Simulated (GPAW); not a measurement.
## Cost against accuracy in the optics of CsPbI2Br

How far do the settings move the optical read-outs of CsPbI2Br?

Program: GPAW 26.7.0. Level of theory: DFT, PBE, plane-wave PAW (GPAW data sets), scalar-relativistic, RPA, optical limit. Results are calculated unless marked as measured.

Most raw output is cut from this account.

## 1. The structure

Symmetry: P4/mmm, No. 123, tetragonal system. The conventional cell has a = 6.375 Å, b = 6.375 Å, c = 5.962 Å, α = 90.00°, β = 90.00°, γ = 90.00°. Pb has 2 Br at 2.98 Å and 4 I at 3.19 Å nearest. Nearest to Cs lie 8 I at 4.36 Å and 4 Br at 4.51 Å. Nearest to I lie 2 Pb at 3.19 Å and 4 Cs at 4.36 Å. Br has 2 Pb at 2.98 Å and 4 Cs at 4.51 Å nearest. Farther neighbours and most contacts between anions are not listed.

## 2. Ground state

First the ground state: is it a metal or has it a gap?

This step: DFT, PBE, plane-wave PAW (GPAW data sets), scalar-relativistic, ground state (GPAW 26.7.0).

gs.py reads:

```python
from ase import Atoms
from ase.dft.bandgap import bandgap
from gpaw import GPAW, PW, FermiDirac

atoms = Atoms(['Pb', 'Cs', 'I', 'I', 'Br'],
              cell=[[6.375296000000, 0.000000000000, 0.000000000000],
                    [0.000000000000, 6.375296000000, 0.000000000000],
                    [0.000000000000, 0.000000000000, 5.962220000000]],
              scaled_positions=[[0.000000000000, 0.000000000000, 0.000000000000],
                                [0.500000000000, 0.500000000000, 0.500000000000],
                                [0.500000000000, 0.000000000000, 0.000000000000],
                                [0.000000000000, 0.500000000000, 0.000000000000],
                                [0.000000000000, 0.000000000000, 0.500000000000]],
              pbc=[True, True, True])
atoms.calc = GPAW(mode=PW(450), xc='PBE', kpts={'size': (4, 4, 4), 'gamma': True},
                  occupations=FermiDirac(0.05), maxiter=150, txt='gs.txt')
print('energy (eV)', atoms.get_potential_energy())
print('Fermi level (eV)', atoms.calc.get_fermi_level())
print('valence electrons', atoms.calc.get_number_of_electrons())
print('gap (eV)', bandgap(atoms.calc, output=None)[0])
print('direct gap (eV)', bandgap(atoms.calc, direct=True, output=None)[0])
atoms.calc.write('gs.gpw')
```

Started as:

```bash
$ OMP_NUM_THREADS=1 python gs.py
```

Elapsed: 41 s, on 1 thread of AMD EPYC 7R43, shared host; peak memory 0.25 GiB.

Read-outs, printed or worked out from the files:

| Quantity | Value |
| --- | --- |
| energy | -14.75 eV |
| Fermi energy | 2.804 eV |
| gap on the k-mesh | 1.410 eV |
| direct gap on the mesh | 1.410 eV |
| electrons | 44 |

There is a gap, 1.41 eV on this mesh (points off the mesh can give less), so no carriers' term is needed.

## 3. Bands for the response

At the fixed density, many empty bands are solved on the mesh of the response, since the spectrum sums over them.

This step: DFT, PBE, plane-wave PAW (GPAW data sets), scalar-relativistic, bands at fixed density (GPAW 26.7.0).

nscf.py reads:

```python
from ase.dft.bandgap import bandgap
from gpaw import GPAW, FermiDirac

calc = GPAW('gs.gpw').fixed_density(kpts={'size': (4, 4, 6), 'gamma': True}, nbands=104, convergence={'bands': 98},
                                    occupations=FermiDirac(0.001), txt='nscf.txt')
print('gap (eV)', bandgap(calc, output=None)[0])
print('direct gap (eV)', bandgap(calc, direct=True, output=None)[0])
print('top band over the Fermi level (eV)', min(calc.get_eigenvalues(kpt=k)[97] for k in range(len(calc.get_ibz_k_points()))) - calc.get_fermi_level())
calc.write('full.gpw', mode='all')
```

Started as:

```bash
$ OMP_NUM_THREADS=1 python nscf.py
```

The job ended after 12 min (1 thread; peak memory 0.47 GiB).

## 4. Dielectric function, RPA

Transitions between filled and empty bands, summed over the zone, give the optical response, so mesh, band count and broadening shape it.

The induced potential is part of this response.

This step: DFT, PBE, plane-wave PAW (GPAW data sets), scalar-relativistic, RPA, optical limit (GPAW 26.7.0).

df.py reads:

```python
from gpaw.response.df import DielectricFunction

df = DielectricFunction('full.gpw', frequencies={'type': 'nonlinear', 'domega0': 0.03, 'omega2': 8},
                        ecut=30,
                        eta=0.1,
                        nbands=98,
                        txt='df.txt')
for direction in ['x', 'z']:
    df.get_dielectric_function(xc='RPA', direction=direction, filename=f'df_{direction}.csv')
```

Started as:

```bash
$ OMP_NUM_THREADS=1 python df.py
```

Elapsed: 69 s, on 1 thread; peak memory 0.47 GiB.

This step gave:

```
electronic dielectric constant ε∞, mean over x, y and z (by symmetry where fewer were run) : 6.334
```

The Im ε has structure finer than the step of the table below, so its rows give means over 0.5 eV, whole bins alone (the curve runs from 0 to 15.0 eV). Peaks (eV: height): E ∥ x 2.43: 12.7, 2.82: 13.6, 6.49: 3.35; E ∥ z 1.59: 1.84, 2.28: 4.87, 3.06: 6.44, 3.34: 6.45, 4.61: 3.13, 6.71: 3.39, 9.02: 2.29.

Sum at mesh points, not converged in k; values under the direct gap are tails of Lorentzian lines. The Im ε by photon energy; means over each step:

| photon energy (eV) | E ∥ x | E ∥ z |
| --- | --- | --- |
| 0.5 | 0.111 | 0.0378 |
| 1.0 | 0.470 | 0.120 |
| 1.5 | 2.48 | 0.932 |
| 2.0 | 6.17 | 1.34 |
| 2.5 | 10.3 | 3.14 |
| 3.0 | 10.5 | 4.28 |
| 3.5 | 3.44 | 5.17 |
| 4.0 | 1.44 | 2.78 |
| 4.5 | 1.76 | 2.79 |
| 5.0 | 2.13 | 2.48 |
| 5.5 | 1.56 | 2.20 |
| 6.0 | 2.08 | 1.79 |
| 6.5 | 2.95 | 2.74 |
| 7.0 | 2.08 | 2.46 |
| 7.5 | 1.58 | 1.73 |
| 8.0 | 1.50 | 1.34 |
| 8.5 | 1.71 | 1.52 |
| 9.0 | 2.08 | 2.01 |
| 9.5 | 1.50 | 1.79 |
| 10.0 | 1.33 | 1.68 |
| 10.5 | 1.08 | 1.24 |
| 11.0 | 0.906 | 1.24 |
| 11.5 | 0.856 | 1.05 |
| 12.0 | 0.924 | 1.03 |
| 12.5 | 1.02 | 1.36 |
| 13.0 | 0.992 | 1.16 |
| 13.5 | 1.02 | 1.15 |
| 14.0 | 1.04 | 0.995 |
| 14.5 | 0.893 | 0.959 |

## 5. Scissors of 2 eV

A scissors shift moves all empty bands up rigidly, as a cheap stand-in for the quasiparticle correction.

Edit df.py of step 4 so:

```diff
@@ -6,4 +6,5 @@
                         nbands=98,
+                        eshift=2,
                         txt='df.txt')
-for direction in ['x', 'z']:
+for direction in ['x']:
     df.get_dielectric_function(xc='RPA', direction=direction, filename=f'df_{direction}.csv')
```

Started as:

```bash
$ OMP_NUM_THREADS=1 python df.py
```

The job ended after 59 s (1 thread; peak memory 0.47 GiB).

Numbers from this step:

| Property | Result |
| --- | --- |
| electronic dielectric constant ε∞ along x | 4.780 |

The Im ε has structure finer than the step of the table below, so its rows give means over 0.5 eV, whole bins alone (the curve runs from 0 to 15.0 eV). Peaks (eV: height): base run 2.43: 12.7, 2.82: 13.6, 6.49: 3.35; scissors of 2 eV 4.42: 12.5, 4.84: 13.5, 8.45: 3.38.

The runs together. Im ε against photon energy; means over each step:

| photon energy (eV) | base run | scissors of 2 eV |
| --- | --- | --- |
| 0.5 | 0.111 | 0.0146 |
| 1.0 | 0.470 | 0.0318 |
| 1.5 | 2.48 | 0.0551 |
| 2.0 | 6.17 | 0.0929 |
| 2.5 | 10.3 | 0.172 |
| 3.0 | 10.5 | 0.518 |
| 3.5 | 3.44 | 2.52 |
| 4.0 | 1.44 | 6.21 |
| 4.5 | 1.76 | 10.4 |
| 5.0 | 2.13 | 10.5 |
| 5.5 | 1.56 | 3.48 |
| 6.0 | 2.08 | 1.46 |
| 6.5 | 2.95 | 1.78 |
| 7.0 | 2.08 | 2.15 |
| 7.5 | 1.58 | 1.58 |
| 8.0 | 1.50 | 2.10 |
| 8.5 | 1.71 | 2.98 |
| 9.0 | 2.08 | 2.11 |
| 9.5 | 1.50 | 1.60 |
| 10.0 | 1.33 | 1.52 |
| 10.5 | 1.08 | 1.74 |
| 11.0 | 0.906 | 2.13 |
| 11.5 | 0.856 | 1.54 |
| 12.0 | 0.924 | 1.37 |
| 12.5 | 1.02 | 1.11 |
| 13.0 | 0.992 | 0.932 |
| 13.5 | 1.02 | 0.875 |
| 14.0 | 1.04 | 0.946 |
| 14.5 | 0.893 | 1.04 |

ε∞ along x goes from 7.14 to 4.78, at about the same cost with the bands' step included (this step alone took 59 s, against 69 s). The two runs hold different numbers of directions, so their times don't compare closely.

## 6. Bootstrap kernel with scissors of 2 eV

The bootstrap kernel takes its long-range strength from the dielectric function itself, with no typed parameter.

This step: DFT, PBE, plane-wave PAW (GPAW data sets), scalar-relativistic, linear-response TDDFT with the bootstrap kernel, optical limit (GPAW 26.7.0).

Edit df.py of step 5 so:

```diff
@@ -9,2 +9,2 @@
 for direction in ['x']:
-    df.get_dielectric_function(xc='RPA', direction=direction, filename=f'df_{direction}.csv')
+    df.get_dielectric_function(xc='Bootstrap', direction=direction, filename=f'df_{direction}.csv')
```

Started as:

```bash
$ OMP_NUM_THREADS=1 python df.py
```

Run time: 59 s. Hardware: 1 thread; peak memory 0.47 GiB.

This step gave:

```
electronic dielectric constant ε∞ along x : 5.527
```

The Im ε has structure finer than the step of the table below, so its rows give means over 0.5 eV, whole bins alone (the curve runs from 0 to 15.0 eV). Peaks (eV: height): base run 2.43: 12.7, 2.82: 13.6, 6.49: 3.35; bootstrap kernel with scissors of 2 eV 3.38: 6.92, 4.33: 16.1, 4.75: 12.4, 8.45: 3.38.

The runs together. Table of Im ε by photon energy; means over each step:

| photon energy (eV) | base run | bootstrap kernel with scissors of 2 eV |
| --- | --- | --- |
| 0.5 | 0.111 | 0.0210 |
| 1.0 | 0.470 | 0.0461 |
| 1.5 | 2.48 | 0.0818 |
| 2.0 | 6.17 | 0.143 |
| 2.5 | 10.3 | 0.285 |
| 3.0 | 10.5 | 1.04 |
| 3.5 | 3.44 | 5.55 |
| 4.0 | 1.44 | 12.6 |
| 4.5 | 1.76 | 12.7 |
| 5.0 | 2.13 | 7.39 |
| 5.5 | 1.56 | 2.43 |
| 6.0 | 2.08 | 1.27 |
| 6.5 | 2.95 | 1.79 |
| 7.0 | 2.08 | 2.09 |
| 7.5 | 1.58 | 1.59 |
| 8.0 | 1.50 | 2.23 |
| 8.5 | 1.71 | 2.95 |
| 9.0 | 2.08 | 1.97 |
| 9.5 | 1.50 | 1.54 |
| 10.0 | 1.33 | 1.51 |
| 10.5 | 1.08 | 1.74 |
| 11.0 | 0.906 | 2.05 |
| 11.5 | 0.856 | 1.42 |
| 12.0 | 0.924 | 1.30 |
| 12.5 | 1.02 | 1.04 |
| 13.0 | 0.992 | 0.896 |
| 13.5 | 1.02 | 0.856 |
| 14.0 | 1.04 | 0.935 |
| 14.5 | 0.893 | 1.02 |

ε∞ along x goes from 7.14 to 5.53, at about the same cost with the bands' step included (this step alone took 59 s, against 69 s). Kernel and scissors change together here, so their effects are mixed. The two runs hold different numbers of directions, so their times don't compare closely.

## 7. Tetrahedron sum

Another way to do the sum over the zone.

This step: DFT, PBE, plane-wave PAW (GPAW data sets), scalar-relativistic, RPA, optical limit (GPAW 26.7.0).

df.py reads:

```python
from gpaw.response.df import DielectricFunction

df = DielectricFunction('full.gpw', frequencies={'type': 'nonlinear', 'domega0': 0.03, 'omega2': 8},
                        ecut=30,
                        eta=0.1,
                        nbands=98,
                        integrationmode='tetrahedron integration',
                        txt='df.txt')
for direction in ['x']:
    df.get_dielectric_function(xc='RPA', direction=direction, filename=f'df_{direction}.csv')
```

Started as:

```bash
$ OMP_NUM_THREADS=1 python df.py
```

Run time: 59 s. Hardware: 1 thread; peak memory 0.49 GiB.

This step gave:

- electronic dielectric constant ε∞ along x: 6.438

The tetrahedron sum gives smoother curves; where it departs from the point sum, at least one of the two isn't converged on this mesh.

The Im ε has structure finer than the step of the table below, so its rows give means over 0.5 eV, whole bins alone (the curve runs from 0 to 15.0 eV). Peaks (eV: height): base run 2.43: 12.7, 2.82: 13.6, 6.49: 3.35; tetrahedron sum 3.14: 9.28.

The runs together. Table of Im ε by photon energy; means over each step:

| photon energy (eV) | base run | tetrahedron sum |
| --- | --- | --- |
| 0.5 | 0.111 | 0.0567 |
| 1.0 | 0.470 | 0.151 |
| 1.5 | 2.48 | 0.581 |
| 2.0 | 6.17 | 2.71 |
| 2.5 | 10.3 | 7.08 |
| 3.0 | 10.5 | 9.07 |
| 3.5 | 3.44 | 8.65 |
| 4.0 | 1.44 | 5.83 |
| 4.5 | 1.76 | 3.53 |
| 5.0 | 2.13 | 2.48 |
| 5.5 | 1.56 | 1.82 |
| 6.0 | 2.08 | 2.07 |
| 6.5 | 2.95 | 2.63 |
| 7.0 | 2.08 | 2.26 |
| 7.5 | 1.58 | 1.64 |
| 8.0 | 1.50 | 1.37 |
| 8.5 | 1.71 | 1.80 |
| 9.0 | 2.08 | 2.09 |
| 9.5 | 1.50 | 1.59 |
| 10.0 | 1.33 | 1.29 |
| 10.5 | 1.08 | 1.15 |
| 11.0 | 0.906 | 0.953 |
| 11.5 | 0.856 | 0.812 |
| 12.0 | 0.924 | 0.915 |
| 12.5 | 1.02 | 0.996 |
| 13.0 | 0.992 | 0.977 |
| 13.5 | 1.02 | 0.946 |
| 14.0 | 1.04 | 1.02 |
| 14.5 | 0.893 | 1.03 |

ε∞ along x goes from 7.14 to 6.44, at about the same cost with the bands' step included (this step alone took 59 s, against 69 s). The two runs hold different numbers of directions, so their times don't compare closely.

## 8. ALDA kernel

The adiabatic LDA kernel adds short-range exchange and correlation to the response; in crystals it binds no excitons.

This step: DFT, PBE, plane-wave PAW (GPAW data sets), scalar-relativistic, linear-response TDDFT with the ALDA kernel, optical limit (GPAW 26.7.0).

df.py reads:

```python
from gpaw.response.df import DielectricFunction

df = DielectricFunction('full.gpw', frequencies={'type': 'nonlinear', 'domega0': 0.03, 'omega2': 8},
                        ecut=30,
                        eta=0.1,
                        nbands=98,
                        txt='df.txt')
for direction in ['x']:
    df.get_dielectric_function(xc='ALDA', direction=direction, filename=f'df_{direction}.csv')
```

Started as:

```bash
$ OMP_NUM_THREADS=1 python df.py
```

Elapsed: 77 s, on 1 thread; peak memory 1.2 GiB.

Numbers from this step:

| Property | Result |
| --- | --- |
| electronic dielectric constant ε∞ along x | 7.374 |

The Im ε has structure finer than the step of the table below, so its rows give means over 0.5 eV, whole bins alone (the curve runs from 0 to 15.0 eV). Peaks (eV: height): base run 2.43: 12.7, 2.82: 13.6, 6.49: 3.35; ALDA kernel 2.43: 12.8, 2.82: 13.7, 6.44: 3.98.

The runs together. Table of Im ε by photon energy; means over each step:

| photon energy (eV) | base run | ALDA kernel |
| --- | --- | --- |
| 0.5 | 0.111 | 0.114 |
| 1.0 | 0.470 | 0.484 |
| 1.5 | 2.48 | 2.55 |
| 2.0 | 6.17 | 6.33 |
| 2.5 | 10.3 | 10.5 |
| 3.0 | 10.5 | 10.6 |
| 3.5 | 3.44 | 3.46 |
| 4.0 | 1.44 | 1.47 |
| 4.5 | 1.76 | 1.94 |
| 5.0 | 2.13 | 2.32 |
| 5.5 | 1.56 | 1.80 |
| 6.0 | 2.08 | 2.46 |
| 6.5 | 2.95 | 3.44 |
| 7.0 | 2.08 | 2.26 |
| 7.5 | 1.58 | 1.63 |
| 8.0 | 1.50 | 1.60 |
| 8.5 | 1.71 | 1.92 |
| 9.0 | 2.08 | 2.29 |
| 9.5 | 1.50 | 1.56 |
| 10.0 | 1.33 | 1.43 |
| 10.5 | 1.08 | 1.14 |
| 11.0 | 0.906 | 1.02 |
| 11.5 | 0.856 | 0.963 |
| 12.0 | 0.924 | 1.07 |
| 12.5 | 1.02 | 1.20 |
| 13.0 | 0.992 | 1.23 |
| 13.5 | 1.02 | 1.29 |
| 14.0 | 1.04 | 1.24 |
| 14.5 | 0.893 | 1.07 |

ε∞ along x goes from 7.14 to 7.37, at about the same cost with the bands' step included (this step alone took 77 s, against 69 s). The two runs hold different numbers of directions, so their times don't compare closely.

## 9. Coarser mesh, 4×4×4

A change of the response mesh tests the sum over the zone.

This step: DFT, PBE, plane-wave PAW (GPAW data sets), scalar-relativistic, bands at fixed density (GPAW 26.7.0).

Edit nscf.py of step 3 so:

```diff
@@ -3,3 +3,3 @@
 
-calc = GPAW('gs.gpw').fixed_density(kpts={'size': (4, 4, 6), 'gamma': True}, nbands=104, convergence={'bands': 98},
+calc = GPAW('gs.gpw').fixed_density(kpts={'size': (4, 4, 4), 'gamma': True}, nbands=104, convergence={'bands': 98},
                                     occupations=FermiDirac(0.001), txt='nscf.txt')
```

Started as:

```bash
$ OMP_NUM_THREADS=1 python nscf.py
```

Run time: 5.7 min. Hardware: 1 thread; peak memory 0.41 GiB.

The run was cut off at its time limit.

## 10. Runs side by side

Times include the step that made the bands; memory is that of the last step alone.

Times are for 1 thread of AMD EPYC 7R43, shared host. The series side by side:

| no. | run | electronic dielectric constant ε∞ along x | time | memory (GiB) |
| --- | --- | --- | --- | --- |
| 1 | dielectric function, RPA | 7.144 | 13 min | 0.47 |
| 2 | scissors of 2 eV | 4.780 | 13 min | 0.47 |
| 3 | bootstrap kernel with scissors of 2 eV | 5.527 | 13 min | 0.47 |
| 4 | tetrahedron sum | 6.438 | 13 min | 0.49 |
| 5 | ALDA kernel | 7.374 | 14 min | 1.2 |

## 11. Outcome

```yaml
electronic_dielectric_constant_eps_infinity_mean_over_x_y_and_z_by_symmetry_where_fewer_were_run_rpa: 6.33
```

ε∞ moves most in “scissors of 2 eV, E ∥ x” (-33 %), “bootstrap kernel with scissors of 2 eV, E ∥ x” (-23 %) and “tetrahedron sum, E ∥ x” (-10 %). On the mesh the gap is 1.41 eV and the least direct gap 1.41 eV. Across the runs of step 10 the electronic dielectric constant ε∞ along x runs from 4.78 (scissors of 2 eV) to 7.37 (ALDA kernel). In the base spectrum excitons and phonon-assisted transitions are missing; PBE gaps are as a rule too small, which pulls the onset down and ε∞ up, while the missing spin-orbit coupling works the other way with such heavy atoms. Long-range and bootstrap kernels model the attraction of electron and hole only roughly. Spin-orbit coupling is left out although heavy atoms are present. In the base run the sum runs over mesh points 0.25 Å⁻¹ apart with no interpolation, so peaks are partly noise of the mesh and static values carry its error. Besides steps told in other documents, this task had 1 step that ran out of time; those not told in a step above aren't shown.

[Machine, clock and banner lines and Python warnings are left out of the logs.]

[Logs are printed without paths, hosts, clocks, repeated set-up lines and the standing remarks that a program may print on its own settings, such as how far it seeks lower states.]

[Hosts, paths, dates, database ids (printed as entryN), source tags and the programs' standing remarks are cut or masked in the printed files.]
